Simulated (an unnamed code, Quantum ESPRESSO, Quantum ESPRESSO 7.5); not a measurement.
## Band offsets of the GaAs/ZnSe(110) superlattice, 5 + 5 layers, a = 5.63 Å

Wanted: the band alignment of the GaAs/ZnSe(110) superlattice, 5 + 5 layers, a = 5.63 Å.

Method: plane-wave DFT, LDA, GBRV ultrasoft pseudopotentials (cross-check by the unnamed code with PAW datasets), in Quantum ESPRESSO 7.5.

The experiments to compare with:

“InterMat: Accelerating Band Offset Prediction in Semiconductor Interfaces with DFT and Deep Learning” (2024, arxiv:2401.02021) quotes from earlier work for GaAs/ZnSe (heterojunction): valence-band offset (size of the offset at GaAs/ZnSe) 0.98 eV.

## Step 1: The structure

The cell holds 20 atoms: 5 Ga, 5 As, 5 Zn and 5 Se. Cell: a = 5.630 Å, b = 3.981 Å, c = 19.905 Å, α = 90.0°, β = 90.0°, γ = 90.0°. Regions: GaAs, 10 atoms (5 Ga and 5 As); ZnSe, 10 atoms (5 Zn and 5 Se). The structure's axis is c.

## Step 2: The superlattice in the unnamed code, atoms held

The atoms stay on the ideal cubic sites, so that each half of the superlattice is the very crystal whose bulk edges are computed below.

input.yaml reads:

```yaml
crystal:
  lattice:
    - [5.63, 0.0, 0.0]
    - [0.0, 3.9810111781, 0.0]
    - [0.0, 0.0, 19.9050558904]
  atoms:
    - { symbol: Ga, position: [0.0, 0.0, 0.0] }
    - { symbol: As, position: [0.25, 0.5, 0.0] }
    - { symbol: Ga, position: [0.5, 0.5, 0.1] }
    - { symbol: As, position: [0.75, 0.0, 0.1] }
    - { symbol: Ga, position: [0.0, 0.0, 0.2] }
    - { symbol: As, position: [0.25, 0.5, 0.2] }
    - { symbol: Ga, position: [0.5, 0.5, 0.3] }
    - { symbol: As, position: [0.75, 0.0, 0.3] }
    - { symbol: Ga, position: [0.0, 0.0, 0.4] }
    - { symbol: As, position: [0.25, 0.5, 0.4] }
    - { symbol: Zn, position: [0.5, 0.5, 0.5] }
    - { symbol: Se, position: [0.75, 0.0, 0.5] }
    - { symbol: Zn, position: [0.0, 0.0, 0.6] }
    - { symbol: Se, position: [0.25, 0.5, 0.6] }
    - { symbol: Zn, position: [0.5, 0.5, 0.7] }
    - { symbol: Se, position: [0.75, 0.0, 0.7] }
    - { symbol: Zn, position: [0.0, 0.0, 0.8] }
    - { symbol: Se, position: [0.25, 0.5, 0.8] }
    - { symbol: Zn, position: [0.5, 0.5, 0.9] }
    - { symbol: Se, position: [0.75, 0.0, 0.9] }
kpoints:
  mp_grid: { grid: [6, 8, 1] }
hamiltonian:
  xc: lda
scf:
  occupations: { method: fermi_dirac, width: 0.02 }
  convergence: { dr2_threshold: 1.0e-08 }
output:
  eigenvalues: true
  write_potential: true
  write_density: true
  volumetric_format: npy
checkpoint:
  write: relax.run
  compress: false
  write_wavefunctions: false
```

Command:

```sh
$ dft run input.yaml --threads 4 --pin off --max-ram 16384MiB --backend cpu --events-out ev --progress --plain --runs-dir out
```

Numbers of over 12 decimals in the logs are rounded to 6 here.

The log of the run:

```text
Engine: dft, aarch64-unknown-linux-gnu
Pseudopotentials: kind: paw
Pseudopotential: Ga, paw, valence charge 13, recommended cutoff 420 eV (normal), Ga.paw
Pseudopotential: As, paw, valence charge 15, recommended cutoff 420 eV (normal), As.paw
Pseudopotential: Zn, paw, valence charge 12, recommended cutoff 420 eV (normal), Zn.paw
Pseudopotential: Se, paw, valence charge 16, recommended cutoff 420 eV (normal), Se.paw
Functional definition: SPW92
  exchange = slater_x
  correlation = pw_c
Crystal: 20 atoms, lattice volume = 446.134 Å³
Basis set: ecut = 420 eV, 8737 PW (Γ)
Bands: 168, of which v1, the nominal top of the filled ones, is band 140 counted from 1 (139 counted from 0)
Symmetry: 4 space group operations
Space group: Pmm2 (ITA 25), of the structure as read, at distance tolerance 7.6e-5 Å
k-points: 20 of 48 (time reversal used)
Non-local potential: Ga, projectors of the file, l = 0: 2, l = 1: 2, l = 2: 3, l = 3: 1
Non-local potential: As, projectors of the file, l = 0: 2, l = 1: 2, l = 2: 3, l = 3: 1
Non-local potential: Zn, projectors of the file, l = 0: 2, l = 1: 2, l = 2: 3, l = 3: 1
Non-local potential: Se, projectors of the file, l = 0: 2, l = 1: 2, l = 2: 3, l = 3: 1
PAW form: soft (Blöchl's): semilocal exchange-correlation on the pseudo side does not see the compensation charge
PAW frozen core: Ga, regenerated for the run's functional, and the local potential with it (the file was generated under x = pbe(κ = 0.804, μ = 0.219515), c = pbe(β = 0.066725))
PAW frozen core: As, regenerated for the run's functional, and the local potential with it (the file was generated under x = pbe(κ = 0.804, μ = 0.219515), c = pbe(β = 0.066725))
PAW frozen core: Zn, regenerated for the run's functional, and the local potential with it (the file was generated under x = pbe(κ = 0.804, μ = 0.219515), c = pbe(β = 0.066725))
PAW frozen core: Se, regenerated for the run's functional, and the local potential with it (the file was generated under x = pbe(κ = 0.804, μ = 0.219515), c = pbe(β = 0.066725))
PAW one-centre angular grid: Ga, 590 points (default); XC on 64 Gauss nodes
PAW one-centre angular grid: As, 590 points (default); XC on 64 Gauss nodes
PAW one-centre angular grid: Zn, 590 points (default); XC on 64 Gauss nodes
PAW one-centre angular grid: Se, 590 points (default); XC on 64 Gauss nodes
Initial density: superposition of atomic densities (neutral atoms: chi_scale 0, normalization atom), corrected by the library's trained network
Initial wavefunctions: pseudopotential atomic-orbital guess
Functional: x = slater, c = lda
SCF iter   1: F=—  HF=-85560.384891 eV  |F-HF|=—  |Δ(HF+E_count)|=         —  Δρ=5.28e-3  dr2=1.02e-1  ethr=1.77e-3  ⟨swp⟩=6.0  Hψ=12635  notcnv=0  defer=3
preconditioner: auto → Resta (q_TF=auto, 2.524 Å⁻¹)  ε∞=4.4  [insulator: Δε(μ)=0.285 eV  Ē_g=12.737 eV  σ=0.020 eV  W_gap=1.00  n_scr=128 (ndim 8)  ℏωp=23.6 eV  f_vac=0.097  D(μ)=0.00/eV (n_scr^D=0)  ε∞_Penn≈4.4]
SCF iter   2: F=—  HF=-85560.354387 eV  |F-HF|=—  |Δ(HF+E_count)|=   3.05e-2  Δρ=2.62e-3  dr2=1.95e-2  ethr=3.66e-5  ⟨swp⟩=2.0  Hψ=5098  notcnv=0  defer=442
SCF iter   3: F=—  HF=-85560.351871 eV  |F-HF|=—  |Δ(HF+E_count)|=   2.52e-3  Δρ=1.40e-3  dr2=4.73e-3  ethr=6.95e-6  ⟨swp⟩=2.0  Hψ=4136  notcnv=0  defer=442
SCF iter   4: F=—  HF=-85560.350567 eV  |F-HF|=—  |Δ(HF+E_count)|=   1.30e-3  Δρ=3.89e-4  dr2=5.99e-4  ethr=1.69e-6  ⟨swp⟩=2.0  Hψ=4050  notcnv=0  defer=442
SCF iter   5: F=—  HF=-85560.350465 eV  |F-HF|=—  |Δ(HF+E_count)|=   1.02e-4  Δρ=1.14e-4  dr2=7.17e-5  ethr=2.14e-7  ⟨swp⟩=2.0  Hψ=4016  notcnv=0  defer=442
SCF iter   6: F=—  HF=-85560.350479 eV  |F-HF|=—  |Δ(HF+E_count)|=   1.42e-5  Δρ=4.63e-5  dr2=1.07e-5  ethr=2.56e-8  ⟨swp⟩=2.0  Hψ=3895  notcnv=0  defer=442
SCF iter   7: F=—  HF=-85560.350538 eV  |F-HF|=—  |Δ(HF+E_count)|=   5.86e-5  Δρ=1.88e-5  dr2=1.32e-6  ethr=3.81e-9  ⟨swp⟩=2.0  Hψ=5018  notcnv=0  defer=442
SCF iter   8: F=—  HF=-85560.350538 eV  |F-HF|=—  |Δ(HF+E_count)|=   2.93e-7  Δρ=8.90e-6  dr2=2.71e-7  ethr=4.71e-10  ⟨swp⟩=2.0  Hψ=5018  notcnv=0  defer=442
SCF iter   9: F=—  HF=-85560.350537 eV  |F-HF|=—  |Δ(HF+E_count)|=   6.86e-8  Δρ=2.56e-6  dr2=2.35e-8  ethr=9.68e-11  ⟨swp⟩=2.0  Hψ=4017  notcnv=0  defer=442
SCF iter  10: F=-85560.350537 eV  HF=-85560.350537 eV  |F-HF|=4.95e-10  |Δ(HF+E_count)|=   2.21e-9  Δρ=1.10e-6  dr2=4.13e-9  ethr=3.57e-12  ⟨swp⟩=8.2  Hψ=12525  notcnv=0
SCF 1 converged in 10 iterations: F = -85560.350537 eV  dr2 = 4.13e-9
  greatest PAW one-centre occupation: 1.000 electrons in one spin orbital (limit 2), on the Se atom at site 19 (counted from 0), in its partial waves of l = 2
SCF converged after 10 iterations
Free energy (F): -85560.350537 eV
Harris-Foulkes:  -85560.350537 eV  (|F-HF|=4.95e-10)
Internal energy: -85560.350536 eV  (E = F + TS)
E sigma→0 (E₀):  -85560.350537 eV
Entropy (-TS):   -0.000002 eV (-0.000 meV/atom)
Fermi energy:    7.928411 eV
--- Per-component energies (eV) ---
  E_band       = -3539.511441
  E_kinetic    = 2359.223495
  E_local      = -41412.245299  (includes V_loc(G=0)·N_el)
  E_nonlocal   = -1055.487332
  E_hartree    = 19941.026562
  E_xc         = -1936.829093
  E_vxc        = -1454.244530  (∫ρ·V_xc dr)
  E_paw        = -36249.460155  (= ΣΔE_a)
  E_vpaw       = -1858.810272  (= ΣTr[D̂ρ^β])
  E_aug_tail   = -0.005257  (compensation charges beyond the density's cutoff)
  E_ewald      = -27244.464525
  E_core_change = 37.891068  (= ΣΔE_core)
  E_smearing   = -0.000002  (= −TS)
  E_closure    = 0.000000  (closes the sum)
  Σ components = -85560.350537   (vs F -85560.350537, Δ=0.00e0)
--- Band table (eV; the first three rows and the last of 20) ---
  k-point 0: bands = [... 136 lower, 7.4499, 7.4862, 7.5244, 7.7451, 8.1118, 9.3379, 9.6160, 9.6813, ... 24 higher]
  k-point 1: bands = [... 136 lower, 6.6990, 6.7416, 7.2483, 7.4747, 9.0540, 9.6949, 10.2597, 10.3097, ... 24 higher]
  k-point 2: bands = [... 136 lower, 6.1531, 6.1712, 6.4818, 7.2965, 9.6641, 9.8836, 9.9977, 10.1758, ... 24 higher]
  k-point 19: bands = [... 136 lower, 6.1759, 6.4118, 6.5912, 6.7581, 8.7491, 9.1819, 10.2524, 10.4429, ... 24 higher]
```

The job ended after 70 s (4 threads of Arm Neoverse V1, shared host; peak memory 2.3 GiB).

This step gave:

| Quantity | Value |
| --- | --- |
| free energy | -85560.3505 eV |
| Fermi energy | 7.928 eV |
| gap by band count | 0.3667 eV |
| symmetry operations | 4 |

## Step 3: SCF with pw.x of bulk GaAs

Each bulk is run alone at the common lattice constant, to place its band edges against its own mean potential.

Level of this step: plane-wave DFT, LDA, GBRV ultrasoft pseudopotentials (Quantum ESPRESSO 7.5).

System of this step: GaAs, zinc blende at a = 5.63 Å. It takes space group F-43m (No. 216, cubic). Conventional cell: a = 5.630 Å, b = 5.630 Å, c = 5.630 Å, α = 90.00°, β = 90.00°, γ = 90.00°. Nearest to Ga lie 4 As at 2.44 Å. Nearest to As lie 4 Ga at 2.44 Å. Farther neighbours are not listed.

a.in reads:

```
&control
  prefix = 'a'
  outdir = './out'
  pseudo_dir = './pseudo'
  calculation = 'scf'
  tprnfor = .true.
/
&system
  ibrav = 0
  nat = 4
  ntyp = 2
  ecutwfc = 40
  ecutrho = 200
  occupations = 'smearing'
  smearing = 'fd'
  degauss = 0.002
/
&electrons
  conv_thr = 1e-07
  mixing_beta = 0.5
  electron_maxstep = 120
/
ATOMIC_SPECIES
  Ga  69.7230  ga_lda_v1.4.uspp.F.UPF
  As  74.9216  as_lda_v1.uspp.F.UPF
CELL_PARAMETERS angstrom
  5.63000000000000 0.00000000000000 0.00000000000000
  0.00000000000000 3.98101117808026 0.00000000000000
  0.00000000000000 0.00000000000000 3.98101117808026
ATOMIC_POSITIONS crystal
  Ga  0.000000000000 0.000000000000 0.000000000000
  As  0.250000000000 0.500000000000 0.000000000000
  Ga  0.500000000000 0.500000000000 0.500000000000
  As  0.750000000000 0.000000000000 0.500000000000
K_POINTS automatic
  6 8 8 0 0 0
```

Command:

```sh
$ OMP_NUM_THREADS=1 mpirun -n 4 pw.x -nk 4 -in a.in > a.out
```

The log of the run:

```text
Program PWSCF v.7.5 starts
[citation notice left out]

     Parallel version (MPI & OpenMP), running on       4 processor cores
     Number of MPI processes:                 4
     Threads/MPI process:                     1

     MPI processes distributed on     1 nodes
[...]
Current dimensions of program PWSCF are:
     Max number of different atomic species (ntypx) = 10
     Max number of k-points (npk) =  40000
     Max angular momentum in pseudopotentials (lmaxx) =  4
     Found identity + ( -0.5000 -0.5000 -0.5000) symmetry
     This is a supercell, fractional translations are disabled
     Message from routine setup:
     using ibrav=0 with symmetry is DISCOURAGED, use correct ibrav instead

     K-points division:     npool     =       4
     Subspace diagonalization in iterative solution of the eigenvalue problem:
     a serial algorithm will be used

     G-vector sticks info
     --------------------
     sticks:   dense  smooth     PW     G-vecs:    dense   smooth      PW
     Sum        1267    1021    315                28739    20503    3483

     Using Slab Decomposition

     bravais-lattice index     =            0
     lattice parameter (alat)  =      10.6392  a.u.
     unit-cell volume          =     602.1321 (a.u.)^3
     number of atoms/cell      =            4
     number of atomic types    =            2
     number of electrons       =        48.00
     number of Kohn-Sham states=           29
     kinetic-energy cutoff     =      40.0000  Ry
     charge density cutoff     =     200.0000  Ry
     scf convergence threshold =      1.0E-07
     mixing beta               =       0.5000
     number of iterations used =            8  plain     mixing
     Exchange-correlation= SLA  PZ   NOGX NOGC
                           (   1   1   0   0   0   0   0)

     celldm(1)=  10.639158  celldm(2)=   0.000000  celldm(3)=   0.000000
     celldm(4)=   0.000000  celldm(5)=   0.000000  celldm(6)=   0.000000

     crystal axes: (cart. coord. in units of alat)
               a(1) = (   1.000000   0.000000   0.000000 )
               a(2) = (   0.000000   0.707107   0.000000 )
               a(3) = (   0.000000   0.000000   0.707107 )

     reciprocal axes: (cart. coord. in units 2 pi/alat)
               b(1) = (  1.000000  0.000000  0.000000 )
               b(2) = (  0.000000  1.414214  0.000000 )
               b(3) = (  0.000000  0.000000  1.414214 )

     PseudoPot. # 1 for Ga read from file:
     ./pseudo/ga_lda_v1.4.uspp.F.UPF
     Pseudo is Ultrasoft + core correction, Zval = 19.0
     Generated by new atomic code, or converted to UPF format
     Using radial grid of  871 points,  6 beta functions with:
                l(1) =   0
                l(2) =   0
                l(3) =   1
                l(4) =   1
                l(5) =   2
                l(6) =   2
     Q(r) pseudized with  8 coefficients,  rinner =    1.250   1.250   1.250
                                                       1.250   1.250

     PseudoPot. # 2 for As read from file:
     ./pseudo/as_lda_v1.uspp.F.UPF
     Pseudo is Ultrasoft + core correction, Zval =  5.0
     Generated by new atomic code, or converted to UPF format
     Using radial grid of  875 points,  6 beta functions with:
                l(1) =   0
                l(2) =   0
                l(3) =   1
                l(4) =   1
                l(5) =   2
                l(6) =   2
     Q(r) pseudized with  8 coefficients,  rinner =    1.300   1.300   1.300
                                                       1.300   1.300

     atomic species   valence    mass     pseudopotential
     Ga               19.00    69.72300     Ga( 1.00)
     As                5.00    74.92160     As( 1.00)

      8 Sym. Ops. (no inversion) found

   Cartesian axes

     site n.     atom                  positions (alat units)
         1        Ga     tau(   1) = (   0.0000000   0.0000000   0.0000000  )
         2        As     tau(   2) = (   0.2500000   0.3535534   0.0000000  )
         3        Ga     tau(   3) = (   0.5000000   0.3535534   0.3535534  )
         4        As     tau(   4) = (   0.7500000   0.0000000   0.3535534  )

     number of k points=    60  Fermi-Dirac smearing, width (Ry)=  0.0020
                       cart. coord. in units 2pi/alat
        k(    1) = (   0.0000000   0.0000000   0.0000000), wk =   0.0052083
        k(    2) = (   0.0000000   0.0000000   0.1767767), wk =   0.0208333
        k(    3) = (   0.0000000   0.0000000   0.3535534), wk =   0.0208333
        k(    4) = (   0.0000000   0.0000000   0.5303301), wk =   0.0208333
        k(    5) = (   0.0000000   0.0000000  -0.7071068), wk =   0.0104167
        k(    6) = (   0.0000000   0.1767767   0.1767767), wk =   0.0208333
        k(    7) = (   0.0000000   0.1767767   0.3535534), wk =   0.0416667
        k(    8) = (   0.0000000   0.1767767   0.5303301), wk =   0.0416667
        k(    9) = (   0.0000000   0.1767767  -0.7071068), wk =   0.0208333
        k(   10) = (   0.0000000   0.3535534   0.3535534), wk =   0.0208333
[...]
k(   60) = (  -0.5000000  -0.7071068  -0.7071068), wk =   0.0052083

     Dense  grid:    28739 G-vectors     FFT dimensions: (  48,  36,  36)

     Smooth grid:    20503 G-vectors     FFT dimensions: (  45,  32,  32)

     Initial potential from superposition of free atoms

     starting charge      45.9996, renormalised to      48.0000
     Starting wfcs are   32 randomized atomic wfcs

     Self-consistent Calculation

     iteration #  1     ecut=    40.00 Ry     beta= 0.50
     Davidson diagonalization with overlap
     ethr =  1.00E-02,  avg # of iterations =  3.8

     total energy              =    -902.96666163 Ry
     estimated scf accuracy    <      13.29098384 Ry

     iteration #  2     ecut=    40.00 Ry     beta= 0.50
[...]
total energy              =    -909.24118957 Ry
     estimated scf accuracy    <       4.38648980 Ry

     iteration #  3     ecut=    40.00 Ry     beta= 0.50
[...]
total energy              =    -909.61474821 Ry
     estimated scf accuracy    <       0.34293702 Ry

     iteration #  4     ecut=    40.00 Ry     beta= 0.50
[...]
total energy              =    -909.63873971 Ry
     estimated scf accuracy    <       0.03214325 Ry

     iteration #  5     ecut=    40.00 Ry     beta= 0.50
[...]
total energy              =    -909.64858926 Ry
     estimated scf accuracy    <       0.00050537 Ry

     iteration #  6     ecut=    40.00 Ry     beta= 0.50
[...]
c_bands:  1 eigenvalues not converged
[...]
total energy              =    -909.64889956 Ry
     estimated scf accuracy    <       0.00003807 Ry

     iteration #  7     ecut=    40.00 Ry     beta= 0.50
[...]
total energy              =    -909.64891453 Ry
     estimated scf accuracy    <       0.00000317 Ry

     iteration #  8     ecut=    40.00 Ry     beta= 0.50
[...]
total energy              =    -909.64891440 Ry
     estimated scf accuracy    <       0.00000148 Ry

     iteration #  9     ecut=    40.00 Ry     beta= 0.50
[...]
End of self-consistent calculation

          k = 0.0000 0.0000 0.0000 (  2541 PWs)   bands (ev):

   -86.8266 -86.8264 -86.8264 -86.8259 -86.8257 -86.8257  -7.8389  -7.7211
    -7.7211  -7.7210  -7.6693  -7.6693  -7.6653  -7.6378  -7.6375  -7.6237
    -5.7474  -3.1859   0.1857   4.4023   4.4023   7.1340   7.1346   7.1346
     7.5171   8.4528   8.6726  10.8212  10.8212

          k = 0.0000 0.0000 0.1768 (  2567 PWs)   bands (ev):

   -86.8265 -86.8264 -86.8263 -86.8261 -86.8261 -86.8260  -7.8354  -7.7318
    -7.7191  -7.7175  -7.6748  -7.6711  -7.6608  -7.6384  -7.6375  -7.6256
    -5.6223  -3.1744   0.2353   3.8555   4.5122   5.5862   6.7177   7.0703
     8.6565   8.6634   9.5999  10.8358  10.9421

          k = 0.0000 0.0000 0.3536 (  2591 PWs)   bands (ev):

   -86.8267 -86.8266 -86.8266 -86.8263 -86.8262 -86.8260  -7.8269  -7.7564
    -7.7132  -7.7095  -7.6840  -7.6765  -7.6527  -7.6400  -7.6364  -7.6303
    -5.2624  -3.2221   0.3758   3.1783   3.9161   4.8293   5.7281   6.8493
     8.9741   9.3558  11.1348  11.3052  11.7081

          k = 0.0000 0.0000 0.5303 (  2581 PWs)   bands (ev):

   -86.8267 -86.8265 -86.8264 -86.8263 -86.8262 -86.8259  -7.8164  -7.7825
    -7.7046  -7.7019  -7.6917  -7.6847  -7.6438  -7.6408  -7.6356  -7.6356
    -4.7142  -3.5121   0.6926   2.4814   3.1264   4.6181   5.3131   6.4390
     9.4160   9.7544  11.8188  11.9147  12.7038

          k = 0.0000 0.0000-0.7071 (  2608 PWs)   bands (ev):

   -86.8269 -86.8267 -86.8266 -86.8264 -86.8263 -86.8260  -7.8028  -7.8027
    -7.6969  -7.6968  -7.6947  -7.6945  -7.6396  -7.6394  -7.6377  -7.6375
    -4.0725  -4.0725   1.3819   1.3820   3.6818   3.6818   5.8876   5.8876
     9.7838   9.7839  12.6879  12.7743  12.7769

          k = 0.0000 0.1768 0.1768 (  2589 PWs)   bands (ev):

   -86.8267 -86.8265 -86.8264 -86.8263 -86.8262 -86.8261  -7.8325  -7.7440
    -7.7140  -7.7138  -7.6786  -7.6728  -7.6574  -7.6408  -7.6358  -7.6274
    -5.4990  -3.1555   0.2743   3.9191   4.0122   5.0714   6.4576   6.4582
     9.4350   9.5785   9.8050  10.1360  11.8010

[...]
the Fermi energy is     7.3424 ev

!    total energy              =    -909.64891489 Ry
     estimated scf accuracy    <       0.00000008 Ry
     smearing contrib. (-TS)   =      -0.00000028 Ry
     internal energy E=F+TS    =    -909.64891462 Ry

     The total energy is F=E-TS. E is the sum of the following terms:
     one-electron contribution =    -811.93058232 Ry
     hartree contribution      =     421.39870398 Ry
     xc contribution           =    -157.78682945 Ry
     ewald contribution        =    -361.33020682 Ry

     convergence has been achieved in   9 iterations

     Forces acting on atoms (cartesian axes, Ry/au):

     atom    1 type  1   force =     0.00000000    0.00000000    0.00000000
     atom    2 type  2   force =    -0.00000110    0.00000000    0.00000000
     atom    3 type  1   force =     0.00000000    0.00000000    0.00000000
     atom    4 type  2   force =     0.00000110    0.00000000    0.00000000

     Total force =     0.000002     Total SCF correction =     0.000021
     SCF correction compared to forces is large: reduce conv_thr to get better values

[...]
=------------------------------------------------------------------------------=
   JOB DONE.
=------------------------------------------------------------------------------=
```

This step gave:

- free energy: -12376.4040 eV
- Fermi energy: 7.342 eV

The run needed 9 iterations to bring the estimated error under 1e-07 Ry.

[end of part 1 of 7]

[Logs are printed without paths, hosts, clocks, repeated set-up lines and the standing remarks that a program may print on its own settings, such as how far it seeks lower states.]

[Hosts, paths, dates, database ids (printed as entryN), source tags and the programs' standing remarks are cut or masked in the printed files.]

[Maps of the electrostatic potential energy from the unnamed code leave out the sawtooth potential of an applied field or a dipole correction, so their vacuum need not be flat; planar profiles and work functions include it.]
